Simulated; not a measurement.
# K2MnF4: which magnetic order is lowest, part 2 of 2

Wanted: the moments of K2MnF4 and the energy of each order that was tried.

Plane-wave spin-polarised DFT; first run at PBE with U = 4 eV on Mn d; each input names its own settings.

So far, largest site moment (μB): step 2 (order 1, typed as ferro +) 4.19; step 3 (order 2, typed as antiferro q=(0,1/2,0) +−) 4.18; step 4 (order 3, typed as antiferro q=(0,0,1/2) +−) 4.18.

In doubt: couplings from runs with rigid moments are approximate, which bears on exchange couplings and what follows from them.

### 5. Run 4 (antiferro q=(0,1/2,0) +−)

Level of this step: PBE with U = 4 eV on Mn d; plane-wave spin-polarised DFT, collinear, PAW, self-consistent single point; PAW set soft_1.

The same order again, its shells started from the orbital state of the lowest run.

input.yaml

```yaml
crystal:
  lattice:
    - [-2.0772624907, 2.0772624907, 6.6026141414]
    - [4.1545249814, -4.1545249814, 13.2052282828]
    - [2.0772624907, 2.0772624907, -6.6026141414]
  atoms:
    - { symbol: K, position: [0.35459956, 0.17729978, 0.0] }
    - { symbol: K, position: [0.35459956, 0.67729978, 0.0] }
    - { symbol: K, position: [0.64540044, 0.32270022, 0.0] }
    - { symbol: K, position: [0.64540044, 0.82270022, 0.0] }
    - { symbol: Mn, position: [0.0, 0.0, 0.0], spin: 4.5 }
    - { symbol: Mn, position: [0.0, 0.5, 0.0], spin: -4.5 }
    - { symbol: F, position: [0.15976346, 0.07988173, 0.0] }
    - { symbol: F, position: [0.15976346, 0.57988173, 0.0] }
    - { symbol: F, position: [0.84023654, 0.42011827, 0.0] }
    - { symbol: F, position: [0.84023654, 0.92011827, 0.0] }
    - { symbol: F, position: [0.5, 0.0, 0.5] }
    - { symbol: F, position: [0.5, 0.5, 0.5] }
    - { symbol: F, position: [0.0, 0.25, 0.5] }
    - { symbol: F, position: [0.0, 0.75, 0.5] }
magnetization:
  spin_polarized: true
kpoints:
  mp_grid: { grid: [8, 4, 8] }
hamiltonian:
  xc: pbe
  hubbard:
    occupation_matrices:
      a2_more:
        matrix:
          - [0.9954, 0.0, 0.0, 0.0, 0.0]
          - [0.0, 0.998, 0.0, 0.0, 0.0]
          - [0.0, 0.0, 0.998, 0.0, 0.0]
          - [0.0, 0.0, 0.0, 0.9936, 0.0]
          - [0.0, 0.0, 0.0, 0.0, 0.998]
      a2_less:
        matrix:
          - [0.0813, 0.0, 0.0, 0.0, 0.0]
          - [0.0, 0.0279, 0.0, 0.0, 0.0]
          - [0.0, 0.0, 0.0279, 0.0, 0.0]
          - [0.0, 0.0, 0.0, 0.0805, 0.0]
          - [0.0, 0.0, 0.0, 0.0, 0.0273]
    sites:
      - { site: 4, l: d, u_eff: 4.0, starting_ns: [{ spin: up, occupation_matrix: a2_more }, { spin: down, occupation_matrix: a2_less }] }
      - { site: 5, l: d, u_eff: 4.0, starting_ns: [{ spin: up, occupation_matrix: a2_less }, { spin: down, occupation_matrix: a2_more }] }
    projectors: ortho-atomic
  pseudopotentials: { kind: paw, paw: { folder: soft_1 } }
scf:
  occupations: { method: fermi_dirac, width: 0.05 }
  lower_state_search: "off"
checkpoint:
  write: ground.run
  compress: false
  write_wavefunctions: false
  write_every: 100000
```

On the command line:

```bash
$ dft run input.yaml --threads 4 --pin off --max-ram 15360MiB --backend cpu --events-out ev --progress --plain --runs-dir out
```

Numbers of over 12 decimals in the logs are rounded to 6 here.

Log:

```text
[...]
Crystal: 14 atoms, lattice volume = 227.923 Å³
Basis set: ecut = 420 eV, 4419 PW (Γ), FFT grids on a1+a3, a2+2a3, a3
Bands: 80, of which v1, the nominal top of the filled ones, is band 61 counted from 1 (60 counted from 0)
Symmetry: 4 space group operations
[...]
k-points: 78 of 256
[...]
Starting moments: Σ|m| = 9 μB on 2 of 14 sites
[...]
Free energy (F): -20428.877857 eV
[...]
Internal energy: -20428.877857 eV  (E = F + TS)
E sigma→0 (E₀):  -20428.877857 eV
Fermi energy:    6.722728 eV
[...]
--- Specified on-site occupations, and those of the state reported ---
  electrons in the specified blocks: 10.4558 specified, 10.4510 found
[...]
Occupation matrices written to <dir>
[key lines of the parts left out:]
SCF converged after 13 iterations
Magnetization: 0.0000 μB (61.0000 up, 61.0000 down)
```

The job ended after 43 s (4 threads of Arm Neoverse V1, shared host; peak memory 2.2 GiB).

The run ends antiferromagnetic, with moments up to 4.18 μB, 1.73 meV an atom below the first run in free energy.

It ends on the same state as the earlier run of this order.

### 6. Run 5 (ferro +)

The same order again, its shells started from the orbital state of the lowest run.

input.yaml

```yaml
crystal:
  lattice:
    - [-2.0772624907, 2.0772624907, 6.6026141414]
    - [2.0772624907, -2.0772624907, 6.6026141414]
    - [2.0772624907, 2.0772624907, -6.6026141414]
  atoms:
    - { symbol: K, position: [0.35459956, 0.35459956, 0.0] }
    - { symbol: K, position: [0.64540044, 0.64540044, 0.0] }
    - { symbol: Mn, position: [0.0, 0.0, 0.0], spin: 4.5 }
    - { symbol: F, position: [0.15976346, 0.15976346, 0.0] }
    - { symbol: F, position: [0.84023654, 0.84023654, 0.0] }
    - { symbol: F, position: [0.5, 0.0, 0.5] }
    - { symbol: F, position: [0.0, 0.5, 0.5] }
magnetization:
  spin_polarized: true
kpoints:
  mp_grid: { grid: [8, 8, 8] }
hamiltonian:
  xc: pbe
  hubbard:
    occupation_matrices:
      a2_more:
        matrix:
          - [0.9954, 0.0, 0.0, 0.0, 0.0]
          - [0.0, 0.998, 0.0, 0.0, 0.0]
          - [0.0, 0.0, 0.998, 0.0, 0.0]
          - [0.0, 0.0, 0.0, 0.9936, 0.0]
          - [0.0, 0.0, 0.0, 0.0, 0.998]
      a2_less:
        matrix:
          - [0.0813, 0.0, 0.0, 0.0, 0.0]
          - [0.0, 0.0279, 0.0, 0.0, 0.0]
          - [0.0, 0.0, 0.0279, 0.0, 0.0]
          - [0.0, 0.0, 0.0, 0.0805, 0.0]
          - [0.0, 0.0, 0.0, 0.0, 0.0273]
    sites:
      - { site: 2, l: d, u_eff: 4.0, starting_ns: [{ spin: up, occupation_matrix: a2_more }, { spin: down, occupation_matrix: a2_less }] }
    projectors: ortho-atomic
  pseudopotentials: { kind: paw, paw: { folder: soft_1 } }
scf:
  occupations: { method: fermi_dirac, width: 0.05 }
  lower_state_search: "off"
checkpoint:
  write: ground.run
  compress: false
  write_wavefunctions: false
  write_every: 100000
```

Log:

```text
[...]
Crystal: 7 atoms, lattice volume = 113.962 Å³
Basis set: ecut = 420 eV, 2195 PW (Γ), FFT grids on a1+a3, a2+a3, a3
Bands: 40, of which v1, the nominal top of the filled ones, is band 31 counted from 1 (30 counted from 0)
Symmetry: 16 space group operations
[...]
k-points: 59 of 512
[...]
Starting moments: Σ|m| = 4.5 μB on 1 of 7 sites
[...]
Free energy (F): -10214.426795 eV
[...]
Internal energy: -10214.426795 eV  (E = F + TS)
E sigma→0 (E₀):  -10214.426795 eV
Fermi energy:    6.822751 eV
[...]
--- Specified on-site occupations, and those of the state reported ---
  electrons in the specified blocks: 5.2279 specified, 5.2212 found
[...]
Occupation matrices written to <dir>
[key lines of the parts left out:]
SCF converged after 12 iterations
Magnetization: 5.0000 μB (33.0000 up, 28.0000 down)
```

The job ended after 13 s (4 threads; peak memory 0.72 GiB; 51 s of CPU time).

The run ends ferromagnetic, with moments up to 4.19 μB.

It ends on the same state as the earlier run of this order.

### 7. Energies of the orders

Lowest of the starts tried; no proof of the ground state. Ranking, by row:

```
             typed order        final state  order kept  energy over the lowest (meV an atom)  energy (meV a magnetic atom)  largest moment (μB)  net moment (μB a cell)  atoms
antiferro q=(0,0,1/2) +-  antiferromagnetic         yes                                     0                             0                4.176                       0     14
antiferro q=(0,1/2,0) +-  antiferromagnetic         yes                                  1.62                         11.34                4.184                       0     14
                 ferro +      ferromagnetic         yes                                 3.353                         23.47                4.192                       5      7
```

### 8. Against a Heisenberg model

Couplings from a run on the lowest state (rigid moments), the nearest shells, then any above a tenth of the largest J:

```
 pair  distance (Å)  mean J (meV)  range within the shell (meV)
Mn–Mn          4.15         -3.81                             0
Mn–Mn          5.88       -0.0453                             0
Mn–Mn          7.23       -3.8e-4                             0
Mn–Mn          8.31       0.00884                             0
Mn–Mn          9.29        4.5e-5                             0
Mn–Mn          9.31       -7.0e-5                             0
```

With E = −Σ J e·e over ordered pairs, summed pair by pair out to 11.01 Å, the orders cost (meV a magnetic atom):

```
             typed order  self-consistent  from the couplings
antiferro q=(0,0,1/2) +-              0.0                 0.0
antiferro q=(0,1/2,0) +-             11.3                14.9
                 ferro +             23.5                30.5
```

### 9. What came out

| Item | Value |
| --- | --- |
| lowest state found | antiferromagnetic (typed antiferro q=(0,0,1/2) +−) |
| largest site moment in that state | 4.18 μB |
| net moment a cell in that state | 0 μB |
| next state | antiferromagnetic, 11.3 meV a magnetic atom higher |

Of the runs that finished, the antiferromagnetic state from the start «antiferro q=(0,0,1/2) +−» lies lowest, with moments up to 4.18 μB, 11 meV a magnetic atom below the next, another antiferromagnetic state. The moments on Mn change by no more than 1 % between the orders, so they keep their size. The couplings rank the orders as the self-consistent runs do; the largest miss is 7.02 meV, on an order at 23.5 meV.

**Limits.** Only 3 distinct collinear end states were compared; further patterns, canted and longer-period orders are not in the ranking. The cell is a computed entry of a database, at its computed volume; whether it is the phase that this substance takes at low temperature was not checked, so the results belong to this structure alone. The program's own search for lower states was off in the run that this rests on.

[Logs and program files are shortened in this print: banners, set-up blocks, solver, clock and traceback lines can be left out without a mark of their own.]

[Logs are printed without paths, hosts, clocks, repeated set-up lines and the standing remarks that a program may print on its own settings, such as how far it seeks lower states.]

[Hosts, paths, dates, database ids (printed as entryN), source tags and the programs' standing remarks are cut or masked in the printed files.]

[Where a cell is said to come from a database of computed structures, the database is the Materials Project.]
